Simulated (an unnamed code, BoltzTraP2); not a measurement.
# How the level of theory moves the band edges of AgCl (Chlorargyrite)

Which level of theory is worth its cost for the band edges of AgCl (Chlorargyrite)?

Calculated with the unnamed code; DFT LDA, scalar-relativistic, plane waves, PAW, in the first sound run; inputs show where later runs differ.

The database entry behind the starting cell differs from later determinations by our own check (an axis about 1.4 % short against later determinations), so it need not match the best structure at ambient conditions.

## (1) Starting point

The structure is cubic, space group Fm-3m (No. 225). The conventional cell has a = 5.470 Å, b = 5.470 Å, c = 5.470 Å, α = 90.00°, β = 90.00°, γ = 90.00°. Ag has 6 Cl at 2.73 Å nearest. Nearest to Cl lie 6 Ag at 2.73 Å. Farther neighbours and most contacts between anions are not listed.

## (2) The cell as tabulated

The cell keeps its given size, so that the results do not carry the functional's error in volume. Symmetry or small forces leave the ions in place.

File input.yaml:

```yaml
crystal:
  lattice:
    - [0.0, 2.735, 2.735]
    - [2.735, 0.0, 2.735]
    - [2.735, 2.735, 0.0]
  atoms:
    - { symbol: Ag, position: [0.0, 0.0, 0.0] }
    - { symbol: Cl, position: [0.5, 0.5, 0.5] }
kpoints:
  mp_grid: { grid: [8, 8, 8] }
hamiltonian:
  xc: lda
scf:
  occupations: { method: gaussian, width: 0.02 }
output:
  forces: true
  stress: true
  eigenvalues: true
  populations: true
  write_density: true
  write_potential: true
  elf: true
  volumetric_format: npy
```

The run is started by

```bash
> dft run input.yaml --threads 4 --pin off --max-ram 9216MiB --backend cpu --events-out ev --progress --plain --runs-dir out
```

Numbers of over 12 decimals in the logs are rounded to 6 here.

Log:

```text
Engine: dft, aarch64-unknown-linux-gnu
Pseudopotentials: kind: paw
Pseudopotential: Ag, paw, valence charge 19, recommended cutoff 420 eV (normal), Ag.paw
Pseudopotential: Cl, paw, valence charge 7, recommended cutoff 420 eV (normal), Cl.paw
Functional definition: SPW92
  exchange = slater_x
  correlation = pw_c
Crystal: 2 atoms, lattice volume = 40.917 Å³
Basis set: ecut = 420 eV, 821 PW (Γ)
[...]
k-point 1: bands = [... 9 lower, 5.8828, 6.1520, 6.8128, 6.8128, 9.9001, 17.6926, 18.7423, 18.7423]
  k-point 2: bands = [... 9 lower, 6.0266, 6.3079, 7.6352, 7.6352, 11.2594, 16.0573, 17.4094, 17.4094]
  k-point 28: bands = [... 9 lower, 6.3373, 6.3778, 6.3822, 7.1641, 12.5408, 16.1674, 16.1674, 16.2549]
--- Löwdin populations: 2 sites ---
  site symbol       q [e]
     0     Ag     18.4512
     1     Cl      7.4504
  spilling = 0.003783 (of n_electrons = 26.000000)
[key lines of the parts left out:]
SCF converged after 7 iterations
Free energy (F): -8502.895860 eV
Fermi energy:    8.821496 eV
P = ⅓ Tr σ = -3.7715 GPa (-37.715 kbar)
```

Elapsed: 0.96 s, on 4 threads of Arm Neoverse V1, shared host; peak memory 0.3 GiB.

This step gave:

| Quantity | Value |
| --- | --- |
| free energy | -8502.8959 eV |
| pressure | -3.772 GPa |
| energy per atom | -4251.4479 eV |
| volume per atom | 20.46 Å³ |
| VBM k | 0, 0, -0.5 |
| CBM k | 0, 0, 0 |
| gap on the ground-state mesh | 0.6125 eV |
| direct gap on the ground-state mesh | 3.087 eV |

At this level the gap is 0.61 eV on the k-mesh of the self-consistent run, which can miss the band edges.

## (3) Curvature at the band edges

Central differences along 13 directions give the curvature at each extremum. Two step lengths are used, which the caption names.

input.yaml, the sections that differ from step 2:

```yaml
scf:
  occupations: { method: gaussian, width: 0.01 }
  n_extra_bands: 8
output:
  eigenvalues: true
  eigenstates:
    kpoints:
      - [0.0, 0.0, 0.0]
      - [0.0, 0.00348231, 0.00348231]
      - [0.00348231, 0.0, 0.00348231]
      - [0.00348231, 0.00348231, 0.0]
      - [0.002462365, 0.002462365, 0.00492473]
      - [-0.002462365, 0.002462365, 0.0]
      - [0.002462365, 0.00492473, 0.002462365]
      - [-0.002462365, 0.0, 0.002462365]
      [... 98 more points cut here ...]
checkpoint:
  read: start.run
  write: ck
  compress: false
  write_wavefunctions: false
  write_every: 100000
# crystal, kpoints, hamiltonian: as in step 2
```

Log:

```text
[...]
Crystal: 2 atoms, lattice volume = 40.917 Å³
Basis set: ecut = 420 eV, 821 PW (Γ)
Bands: 21, of which v1, the nominal top of the filled ones, is band 13 counted from 1 (12 counted from 0)
Symmetry: 48 space group operations
[...]
k-points: 29 of 512
[...]
--- Band table (eV; the first three rows and the last of 29) ---
  k-point 0: bands = [... 9 lower, 5.8616, 6.0379, 6.0379, 6.0379, 9.1271, 19.0595, 19.0595, 19.0595, ... 4 higher]
  k-point 1: bands = [... 9 lower, 5.8828, 6.1520, 6.8128, 6.8128, 9.9001, 17.6926, 18.7423, 18.7423, ... 4 higher]
  k-point 2: bands = [... 9 lower, 6.0266, 6.3079, 7.6352, 7.6352, 11.2594, 16.0573, 17.4094, 17.4094, ... 4 higher]
  k-point 28: bands = [... 9 lower, 6.3373, 6.3778, 6.3822, 7.1641, 12.5408, 16.1674, 16.1674, 16.2549, ... 4 higher]
[key lines of the parts left out:]
SCF converged after 2 iterations
Free energy (F): -8502.895860 eV
Fermi energy:    8.820986 eV
```

It took 1.5 s on 4 threads; peak memory 0.29 GiB.

This step gave:

| Item | Value |
| --- | --- |
| gap | 0.6125 eV |
| least direct gap at the extrema | 3.089 eV |

Principal masses from central differences at 0.008 and 0.03 1/Å; none where several bands meet, where no mass tensor could be fitted or where the gap at the point is too small for a parabola. Band extrema:

| band | point | k1 | k2 | k3 | valleys in the zone | degeneracy | E - E_VBM (eV) | direct gap there (eV) | m1 (m_e) | m2 (m_e) | m3 (m_e) | DOS mass of one valley (m_e) | conductivity mass (m_e) | non-parabolicity (1/eV) |
| --- | --- | --- | --- | --- | --- | --- | --- | --- | --- | --- | --- | --- | --- | --- |
| conduction | Γ | 0 | 0 | 0 | 1 | 1 | 0.6125 | 3.089 | 0.246 | 0.246 | 0.246 | 0.246 | 0.246 | - |
| valence | L | 0 | 0 | -0.5 | 4 | 2 | 0 | 3.84 | - | - | - | - | - | - |

The refined gap is 0.613 eV, within a few meV of the value on the ground-state mesh.

## (4) Ground state, PBE

This step: DFT PBE, scalar-relativistic, plane waves, PAW (unnamed code).

input.yaml, the sections that differ from step 3:

```yaml
hamiltonian:
  xc: pbe
scf:
  occupations: { method: gaussian, width: 0.01 }
output:
  forces: true
  stress: true
  eigenvalues: true
  populations: true
# crystal, kpoints: as in step 3
# checkpoint: removed
```

Log:

```text
[...]
Crystal: 2 atoms, lattice volume = 40.917 Å³
Basis set: ecut = 420 eV, 821 PW (Γ), exchange–correlation on 54×54×54 points (8 copies of the dense FFT grid, shifted against one another)
Bands: 17, of which v1, the nominal top of the filled ones, is band 13 counted from 1 (12 counted from 0)
Symmetry: 48 space group operations
[...]
k-points: 29 of 512
[...]
k-point 1: bands = [... 9 lower, 6.2665, 6.5180, 7.1420, 7.1420, 10.4649, 18.1961, 19.2107, 19.2107]
  k-point 2: bands = [... 9 lower, 6.4057, 6.6827, 7.9572, 7.9572, 11.8073, 16.5937, 17.9251, 17.9251]
  k-point 28: bands = [... 9 lower, 6.6990, 6.7446, 6.7572, 7.5456, 13.0714, 16.6893, 16.6893, 16.8290]
--- Löwdin populations: 2 sites ---
  site symbol       q [e]
     0     Ag     18.4274
     1     Cl      7.4856
  spilling = 0.003346 (of n_electrons = 26.000000)
[key lines of the parts left out:]
SCF converged after 6 iterations
Free energy (F): -8670.861663 eV
Fermi energy:    9.276297 eV
P = ⅓ Tr σ = 3.9302 GPa (39.302 kbar)
```

It took 0.79 s on 4 threads; peak memory 0.3 GiB.

Numbers from this step:

| Item | Value |
| --- | --- |
| free energy | -8670.8617 eV |
| pressure | 3.930 GPa |
| energy per atom | -4335.4308 eV |
| gap on the ground-state mesh | 0.9051 eV |
| direct gap on the ground-state mesh | 3.323 eV |

Between step 2 and this run (PBE and smearing width 0.01 eV) the value for the gap on the ground-state mesh moves from 0.612 eV to 0.905 eV.

## (5) Curvature at the band edges, PBE

The geometry of step 3 again, with the functional changed.

input.yaml, the sections that differ from step 4:

```yaml
scf:
  occupations: { method: gaussian, width: 0.01 }
  n_extra_bands: 8
output:
  eigenvalues: true
  eigenstates:
    kpoints:
      - [0.0, 0.0, 0.0]
      - [0.0, 0.00348231, 0.00348231]
      - [0.00348231, 0.0, 0.00348231]
      - [0.00348231, 0.00348231, 0.0]
      - [0.002462365, 0.002462365, 0.00492473]
      - [-0.002462365, 0.002462365, 0.0]
      - [0.002462365, 0.00492473, 0.002462365]
      - [-0.002462365, 0.0, 0.002462365]
      [... 98 more points cut here ...]
checkpoint:
  read: start.run
  write: ck
  compress: false
  write_wavefunctions: false
  write_every: 100000
# crystal, kpoints, hamiltonian: as in step 4
```

Total energies of two functionals don't compare.

Log:

```text
Warning: checkpoint.read: basis.xc_grid differs: saved 2, current 1 (points along each axis for each point of the dense box; where the key is left out runs that use forces, runs that use the stress, dielectric runs by a finite field, finite-displacement phonons, runs of phonons.displacement_patterns under a GGA or a meta-GGA, phonons by method: dfpt, dielectric runs by the response, runs on support functions, runs on [...]
[...]
--- Band table (eV; the first three rows and the last of 29) ---
  k-point 0: bands = [... 9 lower, 6.2497, 6.3309, 6.3309, 6.3309, 9.7288, 19.4913, 19.4913, 19.4913, ... 4 higher]
  k-point 1: bands = [... 9 lower, 6.2666, 6.5181, 7.1420, 7.1420, 10.4649, 18.1961, 19.2108, 19.2108, ... 4 higher]
  k-point 2: bands = [... 9 lower, 6.4058, 6.6828, 7.9573, 7.9573, 11.8073, 16.5938, 17.9251, 17.9251, ... 4 higher]
  k-point 28: bands = [... 9 lower, 6.6991, 6.7448, 6.7573, 7.5457, 13.0714, 16.6893, 16.6893, 16.8290, ... 4 higher]
[key lines of the parts left out:]
SCF converged after 2 iterations
Free energy (F): -8670.861666 eV
Fermi energy:    9.276339 eV
```

Elapsed: 1.5 s, on 4 threads; peak memory 0.3 GiB; 4.7 s of CPU time.

This step gave:

```yaml
gap: 0.9051 eV
least_direct_gap_at_the_extrema: 3.398 eV
```

Principal masses from central differences at 0.008 and 0.03 1/Å; none where several bands meet, where no mass tensor could be fitted or where the gap at the point is too small for a parabola. Band extrema:

| band | point | k1 | k2 | k3 | valleys in the zone | degeneracy | E - E_VBM (eV) | direct gap there (eV) | m1 (m_e) | m2 (m_e) | m3 (m_e) | DOS mass of one valley (m_e) | conductivity mass (m_e) | non-parabolicity (1/eV) |
| --- | --- | --- | --- | --- | --- | --- | --- | --- | --- | --- | --- | --- | --- | --- |
| conduction | Γ | 0 | 0 | 0 | 1 | 1 | 0.9051 | 3.398 | 0.265 | 0.265 | 0.265 | 0.265 | 0.265 | - |
| valence | L | 0 | 0 | -0.5 | 4 | 2 | 0 | 4.117 | - | - | - | - | - | - |

The gap goes from 0.61 eV at the first level to 0.91 eV.

## (6) Self-consistent run, PBEsol

The same cell under PBEsol, so that only the level of theory changes.

This step: DFT PBEsol, scalar-relativistic, plane waves, PAW (unnamed code).

input.yaml, the sections that differ from step 5:

```yaml
hamiltonian:
  xc: pbesol
scf:
  occupations: { method: gaussian, width: 0.01 }
output:
  forces: true
  stress: true
  eigenvalues: true
  populations: true
# crystal, kpoints: as in step 5
# checkpoint: removed
```

Log:

```text
[...]
Crystal: 2 atoms, lattice volume = 40.917 Å³
Basis set: ecut = 420 eV, 821 PW (Γ), exchange–correlation on 54×54×54 points (8 copies of the dense FFT grid, shifted against one another)
Bands: 17, of which v1, the nominal top of the filled ones, is band 13 counted from 1 (12 counted from 0)
Symmetry: 48 space group operations
[...]
k-points: 29 of 512
[...]
k-point 1: bands = [... 9 lower, 6.1234, 6.3788, 7.0176, 7.0176, 10.1994, 17.9267, 18.9752, 18.9752]
  k-point 2: bands = [... 9 lower, 6.2662, 6.5423, 7.8397, 7.8397, 11.5494, 16.3240, 17.6782, 17.6782]
  k-point 28: bands = [... 9 lower, 6.5662, 6.6145, 6.6205, 7.4007, 12.8586, 16.4110, 16.4110, 16.5554]
--- Löwdin populations: 2 sites ---
  site symbol       q [e]
     0     Ag     18.4398
     1     Cl      7.4652
  spilling = 0.003656 (of n_electrons = 26.000000)
[key lines of the parts left out:]
SCF converged after 6 iterations
Free energy (F): -8583.803982 eV
Fermi energy:    9.078892 eV
P = ⅓ Tr σ = -0.6761 GPa (-6.761 kbar)
```

Elapsed: 0.83 s, on 4 threads; peak memory 0.31 GiB.

Numbers from this step:

| Property | Result |
| --- | --- |
| free energy | -8583.8040 eV |
| pressure | -0.6761 GPa |
| energy per atom | -4291.9020 eV |
| gap on the ground-state mesh | 0.7252 eV |
| direct gap on the ground-state mesh | 3.182 eV |

Against step 4 (now PBEsol), the gap on the ground-state mesh goes from 0.905 to 0.725 eV and the direct gap on the ground-state mesh goes from 3.32 eV to 3.18 eV.

## (7) Effective masses, PBEsol

The geometry of step 5 again, with the functional changed.

input.yaml, the sections that differ from step 6:

```yaml
scf:
  occupations: { method: gaussian, width: 0.01 }
  n_extra_bands: 8
output:
  eigenvalues: true
  eigenstates:
    kpoints:
      - [0.0, 0.0, 0.0]
      - [0.0, 0.00348231, 0.00348231]
      - [0.00348231, 0.0, 0.00348231]
      - [0.00348231, 0.00348231, 0.0]
      - [0.002462365, 0.002462365, 0.00492473]
      - [-0.002462365, 0.002462365, 0.0]
      - [0.002462365, 0.00492473, 0.002462365]
      - [-0.002462365, 0.0, 0.002462365]
      [... 98 more points cut here ...]
checkpoint:
  read: start.run
  write: ck
  compress: false
  write_wavefunctions: false
  write_every: 100000
# crystal, kpoints, hamiltonian: as in step 6
```

Log:

```text
[...]
Crystal: 2 atoms, lattice volume = 40.917 Å³
Basis set: ecut = 420 eV, 821 PW (Γ)
Bands: 21, of which v1, the nominal top of the filled ones, is band 13 counted from 1 (12 counted from 0)
Symmetry: 48 space group operations
[...]
k-points: 29 of 512
[...]
--- Band table (eV; the first three rows and the last of 29) ---
  k-point 0: bands = [... 9 lower, 6.1029, 6.2138, 6.2138, 6.2138, 9.4413, 19.2631, 19.2631, 19.2631, ... 4 higher]
  k-point 1: bands = [... 9 lower, 6.1233, 6.3787, 7.0175, 7.0175, 10.1994, 17.9267, 18.9751, 18.9751, ... 4 higher]
  k-point 2: bands = [... 9 lower, 6.2661, 6.5422, 7.8396, 7.8396, 11.5493, 16.3240, 17.6782, 17.6782, ... 4 higher]
  k-point 28: bands = [... 9 lower, 6.5661, 6.6144, 6.6204, 7.4006, 12.8585, 16.4109, 16.4109, 16.5553, ... 4 higher]
[key lines of the parts left out:]
SCF converged after 2 iterations
Free energy (F): -8583.803983 eV
Fermi energy:    9.078835 eV
```

Elapsed: 1.5 s, on 4 threads; peak memory 0.3 GiB.

Numbers from this step:

- gap: 0.7252 eV
- least direct gap at the extrema: 3.228 eV

Principal masses from central differences at 0.008 and 0.03 1/Å; none where several bands meet, where no mass tensor could be fitted or where the gap at the point is too small for a parabola. Band extrema:

| band | point | k1 | k2 | k3 | valleys in the zone | degeneracy | E - E_VBM (eV) | direct gap there (eV) | m1 (m_e) | m2 (m_e) | m3 (m_e) | DOS mass of one valley (m_e) | conductivity mass (m_e) | non-parabolicity (1/eV) |
| --- | --- | --- | --- | --- | --- | --- | --- | --- | --- | --- | --- | --- | --- | --- |
| conduction | Γ | 0 | 0 | 0 | 1 | 1 | 0.7252 | 3.228 | 0.254 | 0.254 | 0.254 | 0.254 | 0.254 | - |
| valence | L | 0 | 0 | -0.5 | 4 | 2 | 0 | 3.906 | - | - | - | - | - | - |

The gap goes from 0.61 eV at the first level to 0.73 eV.

## (8) Self-consistent run, r2SCAN

The same cell under r2SCAN, with the cutoff that its files recommend.

This step: DFT r2SCAN, scalar-relativistic, plane waves, PAW (unnamed code).

input.yaml, the sections that differ from step 7:

```yaml
hamiltonian:
  xc: r2scan
scf:
  occupations: { method: gaussian, width: 0.01 }
output:
  forces: true
  stress: true
  eigenvalues: true
  populations: true
# crystal, kpoints: as in step 7
# checkpoint: removed
```

Log:

```text
[...]
Crystal: 2 atoms, lattice volume = 40.917 Å³
Basis set: ecut = 500 eV, 1037 PW (Γ), exchange–correlation on 120×120×120 points (64 copies of the dense FFT grid, shifted against one another)
Bands: 17, of which v1, the nominal top of the filled ones, is band 13 counted from 1 (12 counted from 0)
Symmetry: 48 space group operations
[...]
k-points: 29 of 512
[...]
k-point 1: bands = [... 9 lower, 5.9449, 6.1945, 6.8081, 6.8081, 10.7055, 18.3857, 19.4642, 19.4642]
  k-point 2: bands = [... 9 lower, 6.0807, 6.3708, 7.6410, 7.6410, 12.0522, 16.8171, 18.2544, 18.2544]
  k-point 28: bands = [... 9 lower, 6.3661, 6.4083, 6.4529, 7.2798, 13.3310, 16.8888, 16.8888, 17.2632]
--- Löwdin populations: 2 sites ---
  site symbol       q [e]
     0     Ag     18.3994
     1     Cl      7.5222
  spilling = 0.003014 (of n_electrons = 26.000000)
[key lines of the parts left out:]
SCF converged after 7 iterations
Free energy (F): -8688.735122 eV
Fermi energy:    9.255975 eV
P = ⅓ Tr σ = 2.2940 GPa (22.940 kbar)
```

It took 1.5 s on 4 threads; peak memory 0.43 GiB; 4.6 s of CPU time.

This step gave:

| Item | Value |
| --- | --- |
| free energy | -8688.7351 eV |
| pressure | 2.294 GPa |
| energy per atom | -4344.3676 eV |
| gap on the ground-state mesh | 1.478 eV |
| direct gap on the ground-state mesh | 3.897 eV |

Against step 6 (now r2SCAN and cutoff 500 eV), the gap on the ground-state mesh goes from 0.725 to 1.48 eV and the direct gap on the ground-state mesh goes from 3.18 eV to 3.90 eV. The first move goes the expected way: in the generalised Kohn-Sham scheme the meta-GGA's τ-dependent potential widens gaps.

## (9) Curvature at the band edges, r2SCAN

Against step 7, at the same geometry, the functional and the cutoff change.

input.yaml, the sections that differ from step 8:

```yaml
scf:
  occupations: { method: gaussian, width: 0.01 }
  n_extra_bands: 8
output:
  eigenvalues: true
  eigenstates:
    kpoints:
      - [0.0, 0.0, 0.0]
      - [0.0, 0.00348231, 0.00348231]
      - [0.00348231, 0.0, 0.00348231]
      - [0.00348231, 0.00348231, 0.0]
      - [0.002462365, 0.002462365, 0.00492473]
      - [-0.002462365, 0.002462365, 0.0]
      - [0.002462365, 0.00492473, 0.002462365]
      - [-0.002462365, 0.0, 0.002462365]
      [... 98 more points cut here ...]
checkpoint:
  read: start.run
  write: ck
  compress: false
  write_wavefunctions: false
  write_every: 100000
# crystal, kpoints, hamiltonian: as in step 8
```

The cutoff isn't typed and follows the default for these files.

Log:

```text
[...]
Crystal: 2 atoms, lattice volume = 40.917 Å³
Basis set: ecut = 500 eV, 1037 PW (Γ), exchange–correlation on 120×120×120 points (64 copies of the dense FFT grid, shifted against one another)
Bands: 21, of which v1, the nominal top of the filled ones, is band 13 counted from 1 (12 counted from 0)
Symmetry: 48 space group operations
[...]
k-points: 29 of 512
[...]
--- Band table (eV; the first three rows and the last of 29) ---
  k-point 0: bands = [... 9 lower, 5.9288, 5.9288, 5.9425, 5.9425, 9.9950, 19.6881, 19.6881, 19.6881, ... 4 higher]
  k-point 1: bands = [... 9 lower, 5.9449, 6.1945, 6.8081, 6.8081, 10.7055, 18.3857, 19.4642, 19.4642, ... 4 higher]
  k-point 2: bands = [... 9 lower, 6.0807, 6.3708, 7.6410, 7.6410, 12.0522, 16.8171, 18.2544, 18.2544, ... 4 higher]
  k-point 28: bands = [... 9 lower, 6.3661, 6.4082, 6.4529, 7.2798, 13.3311, 16.8888, 16.8888, 17.2632, ... 4 higher]
[key lines of the parts left out:]
SCF converged after 2 iterations
Free energy (F): -8688.735122 eV
Fermi energy:    9.255976 eV
```

Wall time 2.5 s (4 threads); peak memory 0.4 GiB.

Numbers from this step:

| Item | Value |
| --- | --- |
| gap | 1.478 eV |
| least direct gap at the extrema | 4.053 eV |

Principal masses from central differences at 0.008 and 0.03 1/Å; none where several bands meet, where no mass tensor could be fitted or where the gap at the point is too small for a parabola. Band extrema:

| band | point | k1 | k2 | k3 | valleys in the zone | degeneracy | E - E_VBM (eV) | direct gap there (eV) | m1 (m_e) | m2 (m_e) | m3 (m_e) | DOS mass of one valley (m_e) | conductivity mass (m_e) | non-parabolicity (1/eV) |
| --- | --- | --- | --- | --- | --- | --- | --- | --- | --- | --- | --- | --- | --- | --- |
| conduction | Γ | 0 | 0 | 0 | 1 | 1 | 1.478 | 4.053 | 0.283 | 0.283 | 0.283 | 0.283 | 0.283 | - |
| valence | L | 0 | 0 | -0.5 | 4 | 2 | 0 | 4.626 | - | - | - | - | - | - |

The gap goes from 0.61 eV at the first level to 1.48 eV.

(Part 1 of 2 ends here.)

[Launcher and loader lines and one remark on files are left out of these logs.]

[Logs are printed without paths, hosts, clocks, repeated set-up lines and the standing remarks that a program may print on its own settings, such as how far it seeks lower states.]

[Hosts, paths, dates, database ids (printed as entryN), source tags and the programs' standing remarks are cut or masked in the printed files.]
